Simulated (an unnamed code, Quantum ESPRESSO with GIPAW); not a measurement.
# KSO2F: NMR parameters from first principles

Wanted: NMR shieldings and quadrupolar couplings for each site of KSO2F.

Main program and level: Quantum ESPRESSO with GIPAW 8.0dev (patched build); DFT, PBEsol, plane-wave PAW (pslibrary 1.0.0 recipes), scalar-relativistic, GIPAW; a patched development version of the program.

## Step 1: Starting point

The structure is monoclinic, space group P2_1/m (No. 11). The conventional cell has a = 4.658 Å, b = 5.663 Å, c = 6.962 Å, α = 90.00°, β = 107.73°, γ = 90.00°. Nearest to K lie 3 F at 2.82 to 3.11 Å and 6 O at 2.83 to 2.93 Å. Nearest to S lie 2 O at 1.49 Å and 1 F at 1.80 Å. F has 2 S at 1.80 to 2.94 Å and 3 K at 2.82 to 3.11 Å nearest. O has 1 S at 1.49 Å and 3 K at 2.83 to 2.93 Å nearest. Farther neighbours and most contacts between anions are not listed.

The cell is an entry of the Crystallography Open Database; it need not be the form that is stable at ambient conditions.

This structure had its atoms relaxed beforehand (DFT, PBEsol, plane-wave PAW (pslibrary 1.0.0 recipes), Quantum ESPRESSO with GIPAW), starting from the database entry, since shieldings follow bond lengths closely.

## Step 2: Self-consistent run

The shielding is a linear response of the occupied states, which this run provides. It is converged far beyond what an energy needs, since the response uses the wavefunctions themselves. No empty states are asked for: the response is solved without them. The mesh has a spacing of 0.37 Å⁻¹ at most. The PAW files were made with ld1.x from the pslibrary 1.0.0 recipes, with GIPAW reconstruction switched on (the recipe of F slightly mended, as the packaged one fails to give a sound file).

scf.in reads:

```
&control
  calculation = 'scf'
  prefix = 'x'
  outdir = './tmp/'
  pseudo_dir = './'
/
&system
  ibrav = 0
  nat = 10
  ntyp = 4
  ecutwfc = 55
  ecutrho = 330
  nbnd = 34
/
&electrons
  conv_thr = 1.0d-10
  mixing_beta = 0.7
  electron_maxstep = 100
/
ATOMIC_SPECIES
  K 39.098 K.pbesol-spn-kjpaw_psl.1.0.0-gipaw.UPF
  S 32.060 S.pbesol-n-kjpaw_psl.1.0.0-gipaw.UPF
  F 18.998 F.pbesol-n-kjpaw_psl.1.0.0-gipaw.UPF
  O 15.999 O.pbesol-n-kjpaw_psl.1.0.0-gipaw.UPF
CELL_PARAMETERS angstrom
  4.65800000 0.00000000 0.00000000
  0.00000000 5.66300000 0.00000000
  -2.12015061 0.00000000 6.63132003
ATOMIC_POSITIONS crystal
  K 0.15929093 0.25000000 0.29211615
  K 0.84070907 0.75000000 0.70788385
  S 0.40104990 0.25000000 0.82043935
  S 0.59895010 0.75000000 0.17956065
  F 0.80559381 0.25000000 0.88324793
  F 0.19440619 0.75000000 0.11675207
  O 0.66529315 0.53379864 0.30638119
  O 0.33470685 0.03379864 0.69361881
  O 0.33470685 0.46620136 0.69361881
  O 0.66529315 0.96620136 0.30638119
K_POINTS automatic
  4 3 3 1 1 1
```

Run with:

```bash
mpirun -np 4 pw.x -nk 4 -in scf.in > scf.out
```

The log of the run:

```text
using ibrav=0 with symmetry is DISCOURAGED, use correct ibrav instead

     bravais-lattice index     =            0
     lattice parameter (alat)  =       8.8023  a.u.
     unit-cell volume          =    1180.4365 (a.u.)^3
     number of atoms/cell      =           10
     number of atomic types    =            4
     number of electrons       =        68.00
     number of Kohn-Sham states=           34
     kinetic-energy cutoff     =      55.0000  Ry
     charge density cutoff     =     330.0000  Ry
     scf convergence threshold =      1.0E-10
     mixing beta               =       0.7000
     number of iterations used =            8  plain     mixing
     Exchange-correlation= SLA-PW-PSX-PSC
                           (   1   4  10   8   0   0   0)
[...]
K                 9.00    39.09800     K ( 1.00)
     S                 6.00    32.06000     S ( 1.00)
     F                 7.00    18.99800     F ( 1.00)
     O                 6.00    15.99900     O ( 1.00)

      4 Sym. Ops., with inversion, found ( 2 have fractional translation)
[...]
number of k points=    12
[...]
Dense  grid:   119459 G-vectors     FFT dimensions: (  54,  64,  80)

     Smooth grid:    65087 G-vectors     FFT dimensions: (  45,  54,  64)

     Check: negative core charge=   -0.000003

     Initial potential from superposition of free atoms

     starting charge      67.9628, renormalised to      68.0000
     Starting wfcs are   48 randomized atomic wfcs

     Self-consistent Calculation

     iteration #  1     ecut=    55.00 Ry     beta= 0.70
     Davidson diagonalization with overlap
     ethr =  1.00E-02,  avg # of iterations =  2.0

     total energy              =    -633.31263988 Ry
     estimated scf accuracy    <       2.79110477 Ry

     iteration #  2     ecut=    55.00 Ry     beta= 0.70
     Davidson diagonalization with overlap
     ethr =  4.10E-03,  avg # of iterations =  8.1

     total energy              =    -634.35098379 Ry
     estimated scf accuracy    <       6.64735793 Ry

     iteration #  3     ecut=    55.00 Ry     beta= 0.70
     Davidson diagonalization with overlap
     ethr =  4.10E-03,  avg # of iterations =  5.2

     total energy              =    -634.68541921 Ry
     estimated scf accuracy    <       0.89499561 Ry

[...]
total energy              =    -635.36051628 Ry
[...]
iteration # 31     ecut=    55.00 Ry     beta= 0.70
     Davidson diagonalization with overlap
     ethr =  4.11E-13,  avg # of iterations =  5.0

     total energy              =    -635.36051628 Ry
     estimated scf accuracy    <          5.5E-10 Ry

     iteration # 32     ecut=    55.00 Ry     beta= 0.70
     Davidson diagonalization with overlap
     ethr =  4.11E-13,  avg # of iterations =  4.9

     End of self-consistent calculation
     [one-electron energies left out]

!    total energy              =    -635.36051628 Ry
     total all-electron energy =     -4998.494235 Ry
     estimated scf accuracy    <          4.4E-11 Ry

     The total energy is the sum of the following terms:
     one-electron contribution =    -178.99204711 Ry
     hartree contribution      =     122.61718200 Ry
     xc contribution           =     -80.92262041 Ry
     ewald contribution        =    -242.42011551 Ry
     one-center paw contrib.   =    -255.64291526 Ry

     convergence has been achieved in  32 iterations
[...]
JOB DONE.
```

Hardware: 4 MPI ranks of Arm Neoverse V1, shared host.

It converged in 32 cycles to an estimated accuracy of 4e-11 Ry, on 12 irreducible k-points.

## Step 3: Shieldings

A uniform field breaks periodicity, so gipaw.x applies it as a wave of small q and takes the limit. It solves for the first-order states, builds the induced current and gets the field at each nucleus by Biot–Savart; the PAW spheres add what the smooth waves miss near the nuclei. pawproj makes the reconstruction use the PAW data sets' own projectors.

nmr.in reads:

```
&inputgipaw
  job = 'nmr'
  prefix = 'x'
  tmp_dir = './tmp/'
  restart_mode = 'from_scratch'
  verbosity = 'low'
  q_gipaw = 0.01
  spline_ps = .true.
  conv_threshold = 1.0d-11
  use_nmr_macroscopic_shape = .false.
  pawproj(1) = .true.
  pawproj(2) = .true.
  pawproj(3) = .true.
  pawproj(4) = .true.
/
```

Run with:

```bash
mpirun -np 4 gipaw.x -in nmr.in > nmr.out
```

The log of the run:

```text
[banner, memory and clock lines left out]
[a note of our patched build left out]

     Parallelizing q-star over 1 images

     IMPORTANT: XC functional enforced from input :
     Exchange-correlation= PBESOL
                           (   1   4  10   8   0   0   0)
     Any further DFT definition will be discarded
     Please, verify this is what you really want

     Check: negative core charge=   -0.000003
[...]
projs nearly linearly dependent: l=0  n1,n2= 1, 2  s=  0.99583929
[...]
alpha_pv=     54.3121 eV

     spline_ps is .false., expect some extrapolation errors

     q-space interpolation up to    66.00 Rydberg

     GIPAW job: nmr
     NMR macroscopic correction: no
[...]
Computing the magnetic susceptibility     isolve=0    ethr=  0.1000E-10
     Starting from scratch
     k-point #    1 of    12      pool #  1
[...]
End of magnetic susceptibility calculation

     f-sum rule (1st term):
           -65.7903          0.0000         -0.0284
             0.0000        -65.7330          0.0000
            -0.0345          0.0000        -65.6962

     f-sum rule (2nd term):
            -1.7139          0.0000          0.0282
             0.0000         -1.7712          0.0000
             0.0347          0.0000         -1.8151

     f-sum rule (should be   -67.5026):
           -67.5042          0.0000         -0.0001
             0.0000        -67.5042          0.0000
             0.0002          0.0000        -67.5113

[... susceptibilities left out ...]
     Contributions to the NMR chemical shifts: -------------------------------

     Macroscopic shape contribution in ppm:                    0.00
             0.0000          0.0000          0.0000
             0.0000          0.0000          0.0000
             0.0000          0.0000          0.0000

     Core contribution in ppm:

     Atom  1  K   pos: (  0.026330  0.303939  0.415869)  core sigma:        1192.38
     Atom  2  K   pos: (  0.518506  0.911818  1.007773)  core sigma:        1192.38
     Atom  3  S   pos: (  0.027616  0.303939  1.168011)  core sigma:         978.84
     Atom  4  S   pos: (  0.517221  0.911818  0.255630)  core sigma:         978.84
     Atom  5  F   pos: (  0.403572  0.303939  1.257428)  core sigma:         305.83
     Atom  6  F   pos: (  0.141265  0.911818  0.166213)  core sigma:         305.83
     Atom  7  O   pos: (  0.525840  0.648970  0.436177)  core sigma:         270.50
     Atom  8  O   pos: (  0.018997  0.041091  0.987464)  core sigma:         270.50
     Atom  9  O   pos: (  0.018997  0.566788  0.987464)  core sigma:         270.50
     Atom 10  O   pos: (  0.525840  1.174667  0.436177)  core sigma:         270.50

     Bare contribution in ppm:

     Atom  1  K   pos: (  0.026330  0.303939  0.415869)  bare sigma:         124.13
[...]
Atom  2  K   pos: (  0.518506  0.911818  1.007773)  bare sigma:         124.13
[...]
Atom  3  S   pos: (  0.027616  0.303939  1.168011)  bare sigma:         -70.60
[...]
Atom  4  S   pos: (  0.517221  0.911818  0.255630)  bare sigma:         -70.60
[...]
Atom  5  F   pos: (  0.403572  0.303939  1.257428)  bare sigma:          39.65
[...]
Atom  6  F   pos: (  0.141265  0.911818  0.166213)  bare sigma:          39.65
[...]
Atom  7  O   pos: (  0.525840  0.648970  0.436177)  bare sigma:         -15.45
[...]
Atom  8  O   pos: (  0.018997  0.041091  0.987464)  bare sigma:         -15.45
[...]
Atom  9  O   pos: (  0.018997  0.566788  0.987464)  bare sigma:         -15.45
[...]
Atom 10  O   pos: (  0.525840  1.174667  0.436177)  bare sigma:         -15.45
[...]
Diamagnetic contribution in ppm:

     Atom  1  K   pos: (  0.026330  0.303939  0.415869)  dia sigma:          -3.51
[...]
Atom  2  K   pos: (  0.518506  0.911818  1.007773)  dia sigma:          -3.51
[...]
Atom  3  S   pos: (  0.027616  0.303939  1.168011)  dia sigma:          -5.75
[...]
Atom  4  S   pos: (  0.517221  0.911818  0.255630)  dia sigma:          -5.75
[...]
Atom  5  F   pos: (  0.403572  0.303939  1.257428)  dia sigma:          42.44
[...]
Atom  6  F   pos: (  0.141265  0.911818  0.166213)  dia sigma:          42.44
[...]
Atom  7  O   pos: (  0.525840  0.648970  0.436177)  dia sigma:          17.16
[...]
Atom  8  O   pos: (  0.018997  0.041091  0.987464)  dia sigma:          17.16
[...]
Atom  9  O   pos: (  0.018997  0.566788  0.987464)  dia sigma:          17.16
[...]
Atom 10  O   pos: (  0.525840  1.174667  0.436177)  dia sigma:          17.16
[...]
Paramagnetic contribution in ppm:

     Atom  1  K   pos: (  0.026330  0.303939  0.415869)  para sigma:        -217.50
[...]
Atom  2  K   pos: (  0.518506  0.911818  1.007773)  para sigma:        -217.50
[...]
Atom  3  S   pos: (  0.027616  0.303939  1.168011)  para sigma:       -1133.51
[...]
Atom  4  S   pos: (  0.517221  0.911818  0.255630)  para sigma:       -1133.51
[...]
Atom  5  F   pos: (  0.403572  0.303939  1.257428)  para sigma:         -32.53
[...]
Atom  6  F   pos: (  0.141265  0.911818  0.166213)  para sigma:         -32.53
[...]
Atom  7  O   pos: (  0.525840  0.648970  0.436177)  para sigma:        -105.59
[...]
Atom  8  O   pos: (  0.018997  0.041091  0.987464)  para sigma:        -105.59
[...]
Atom  9  O   pos: (  0.018997  0.566788  0.987464)  para sigma:        -105.59
[...]
Atom 10  O   pos: (  0.525840  1.174667  0.436177)  para sigma:        -105.59
[...]
Paramagnetic US occ-occ contribution in ppm:

     Atom  1  K   pos: (  0.026330  0.303939  0.415869)  para_oo sigma:          -0.22
[...]
Atom  2  K   pos: (  0.518506  0.911818  1.007773)  para_oo sigma:          -0.22
[...]
Atom  3  S   pos: (  0.027616  0.303939  1.168011)  para_oo sigma:          -3.71
[...]
Atom  4  S   pos: (  0.517221  0.911818  0.255630)  para_oo sigma:          -3.71
[...]
Atom  5  F   pos: (  0.403572  0.303939  1.257428)  para_oo sigma:          -0.24
[...]
Atom  6  F   pos: (  0.141265  0.911818  0.166213)  para_oo sigma:          -0.24
[...]
Atom  7  O   pos: (  0.525840  0.648970  0.436177)  para_oo sigma:          -2.76
[...]
Atom  8  O   pos: (  0.018997  0.041091  0.987464)  para_oo sigma:          -2.76
[...]
Atom  9  O   pos: (  0.018997  0.566788  0.987464)  para_oo sigma:          -2.76
[...]
Atom 10  O   pos: (  0.525840  1.174667  0.436177)  para_oo sigma:          -2.76
[...]
Paramagnetic US L_R Q_R contribution in ppm:

     Atom  1  K   pos: (  0.026330  0.303939  0.415869)  para_lq sigma:         106.59
[...]
Atom  2  K   pos: (  0.518506  0.911818  1.007773)  para_lq sigma:         106.59
[...]
Atom  3  S   pos: (  0.027616  0.303939  1.168011)  para_lq sigma:          53.22
[...]
Atom  4  S   pos: (  0.517221  0.911818  0.255630)  para_lq sigma:          53.22
[...]
Atom  5  F   pos: (  0.403572  0.303939  1.257428)  para_lq sigma:        -342.56
[...]
Atom  6  F   pos: (  0.141265  0.911818  0.166213)  para_lq sigma:        -342.56
[...]
Atom  7  O   pos: (  0.525840  0.648970  0.436177)  para_lq sigma:        -212.79
[...]
Atom  8  O   pos: (  0.018997  0.041091  0.987464)  para_lq sigma:        -212.79
[...]
Atom  9  O   pos: (  0.018997  0.566788  0.987464)  para_lq sigma:        -212.79
[...]
Atom 10  O   pos: (  0.525840  1.174667  0.436177)  para_lq sigma:        -212.79
[...]
Total NMR chemical shifts in ppm: ---------------------------------------
     (adopting the Simpson convention for anisotropy and asymmetry)-----------

     Atom  1  K   pos: (  0.026330  0.303939  0.415869)  Total sigma:        1201.88
          1192.1913          0.0000          4.6636
             0.0000       1200.6372         -0.0000
             2.9343          0.0000       1212.8119

     K       1    anisotropy:     17.41    eta:    0.7859
[...]
Atom  2  K   pos: (  0.518506  0.911818  1.007773)  Total sigma:        1201.88
[... its tensor is left out ...]
     Atom  3  S   pos: (  0.027616  0.303939  1.168011)  Total sigma:        -181.51
          -129.0135         -0.0000          7.4995
            -0.0000       -376.4158          0.0000
            28.6886          0.0000        -39.1142

     S       3    anisotropy:   -292.35    eta:    0.4972
[...]
Atom  4  S   pos: (  0.517221  0.911818  0.255630)  Total sigma:        -181.51
[... its tensor is left out ...]
     Atom  5  F   pos: (  0.403572  0.303939  1.257428)  Total sigma:          12.59
           297.1367          0.0000         64.8964
            -0.0000       -122.5572         -0.0000
            66.2861          0.0000       -136.8101

     F       5    anisotropy:    441.37    eta:    0.0814
[...]
Atom  6  F   pos: (  0.141265  0.911818  0.166213)  Total sigma:          12.59
[... its tensor is left out ...]
     Atom  7  O   pos: (  0.525840  0.648970  0.436177)  Total sigma:         -48.93
            40.4256         61.4270         23.1569
            59.2022       -127.6203        -83.0935
            40.0291        -70.6911        -59.6102

     O       7    anisotropy:   -222.18    eta:    0.4752
[...]
Atom  8  O   pos: (  0.018997  0.041091  0.987464)  Total sigma:         -48.93
[... its tensor is left out ...]
     Atom  9  O   pos: (  0.018997  0.566788  0.987464)  Total sigma:         -48.93
[... its tensor is left out ...]
     Atom 10  O   pos: (  0.525840  1.174667  0.436177)  Total sigma:         -48.93
[... its tensor is left out ...]
```

The f-sum rule is met to 0.0087 of 67.5 (0.01 %). Converged shieldings require that this miss be small, but a small miss does not prove them.

From the symmetric part of each tensor, with principal values σ11 ≤ σ22 ≤ σ33: σ_iso is their mean, the span is σ33 − σ11 and the skew 3(σ_iso − σ22)/span. (gipaw.x prints an anisotropy in another convention.)

| site | atom no. | atoms in cell | σ_iso (ppm) | span (ppm) | skew |
| --- | --- | --- | --- | --- | --- |
| K | 1 | 2 | 1201.9 | 22.0 | 0.17 |
| S | 3 | 2 | -181.5 | 340.8 | -0.43 |
| F | 5 | 2 | 12.6 | 453.3 | 0.89 |
| O | 7 | 4 | -48.9 | 257.4 | -0.45 |

The macroscopic shape term is switched off. For a spherical sample the valence susceptibility of this run would add about 7 ppm to every site, a rough estimate, since the susceptibility converges slowly and lacks part of the PAW terms. Differences within the crystal don't depend on it, but shieldings of different compounds can't be compared to better than a few ppm without it.

In this run the largest span is that of F (site symmetry m), with principal values -146.5, -122.6 and 306.8 ppm. On F the most shielded direction lies 5° off its short bond to S: a field along the bond can't mix the bonding orbital with those across it, so the paramagnetic term is smallest there.

## Step 4: Quadrupolar couplings

17O, 39K and 33S have a quadrupole moment, which couples to the field gradient and broadens the lines. The gradient is a property of the ground-state density and needs no response; it is taken from a second code that counts the whole PAW charge. C_Q = eQV_zz/h, with Q = -0.02558 barn for 17O, 0.0603 barn for 39K, -0.0694 barn for 33S.

This step: DFT, PBEsol, plane-wave PAW, default files (PAW set soft_2), scalar-relativistic, field gradients (unnamed code), on the same atoms.

input.yaml reads:

```yaml
crystal:
  lattice:
    - [4.658, 0.0, 0.0]
    - [0.0, 5.663, 0.0]
    - [-2.1201506117, 0.0, 6.6313200333]
  atoms:
    - { symbol: K, position: [0.1592909271, 0.25, 0.2921161492] }
    - { symbol: K, position: [0.8407090729, 0.75, 0.7078838508] }
    - { symbol: S, position: [0.4010499026, 0.25, 0.8204393516] }
    - { symbol: S, position: [0.5989500974, 0.75, 0.1795606484] }
    - { symbol: F, position: [0.8055938091, 0.25, 0.883247931] }
    - { symbol: F, position: [0.1944061909, 0.75, 0.116752069] }
    - { symbol: O, position: [0.665293149, 0.5337986368, 0.3063811861] }
    - { symbol: O, position: [0.334706851, 0.0337986368, 0.6936188139] }
    - { symbol: O, position: [0.334706851, 0.4662013632, 0.6936188139] }
    - { symbol: O, position: [0.665293149, 0.9662013632, 0.3063811861] }
kpoints:
  mp_grid: { grid: [4, 3, 3] }
scf:
  occupations: { method: fixed }
hamiltonian:
  xc: pbesol
  pseudopotentials: { kind: paw, frozen_core: stored }
output:
  forces: false
  stress: false
  efg: { quadrupole_moments_barn: { K: 0.0603, S: -0.0694, O: -0.02558 } }
```

Run with:

```bash
dft run input.yaml --threads 4 --pin off --max-ram 8192MiB --backend cpu --events-out ev --progress --plain --runs-dir out
```

The log of the run:

```text
[... set-up, SCF cycles and energies left out ...]
--- PAW observables at the nuclei: V_zz in 10²¹ V/m², potentials from the cell's mean, atoms counted from 1 ---
  atom   1  K  V_zz =    -0.945466   η = 0.0330   by run symmetry: allowed   C_q = -1.3785 MHz
  atom   2  K  V_zz =    -0.945466   η = 0.0330   by run symmetry: allowed   C_q = -1.3785 MHz
  atom   3  S  V_zz =   -20.017434   η = 0.7064   by run symmetry: allowed   C_q = +33.5909 MHz
  atom   4  S  V_zz =   -20.017434   η = 0.7064   by run symmetry: allowed   C_q = +33.5909 MHz
  atom   5  F  V_zz =   +16.370688   η = 0.0381   by run symmetry: allowed
  atom   6  F  V_zz =   +16.370688   η = 0.0381   by run symmetry: allowed
  atom   7  O  V_zz =    +9.589915   η = 0.6401   by run symmetry: allowed   C_q = -5.9316 MHz
  atom   8  O  V_zz =    +9.589915   η = 0.6401   by run symmetry: allowed   C_q = -5.9316 MHz
  atom   9  O  V_zz =    +9.589915   η = 0.6401   by run symmetry: allowed   C_q = -5.9316 MHz
  atom  10  O  V_zz =    +9.589915   η = 0.6401   by run symmetry: allowed   C_q = -5.9316 MHz
[the lines on potentials at the nuclei are left out]
```

The job ended after 1.5 s (4 threads; peak memory 0.5 GiB).

The coupling of 33S on S (spin 3/2, C_Q 33.59 MHz) is strong: ν_Q = 3C_Q/[2I(2I−1)] reaches 55 % of the Zeeman splitting at 9.4 T. Second-order theory fails there; such lines are recorded static at high field, or by NQR.

(Part 1 of 2 ends here.)

[Banner, clock, file and message-heading lines were taken out of the pw.x and gipaw.x logs.]

[Logs are printed without paths, hosts, clocks, repeated set-up lines and the standing remarks that a program may print on its own settings, such as how far it seeks lower states.]

[Hosts, paths, dates, database ids (printed as entryN), source tags and the programs' standing remarks are cut or masked in the printed files.]

[Where no reference line passes its bar on scatter, no shift is given, so a measured shift of this compound may stand uncompared.]
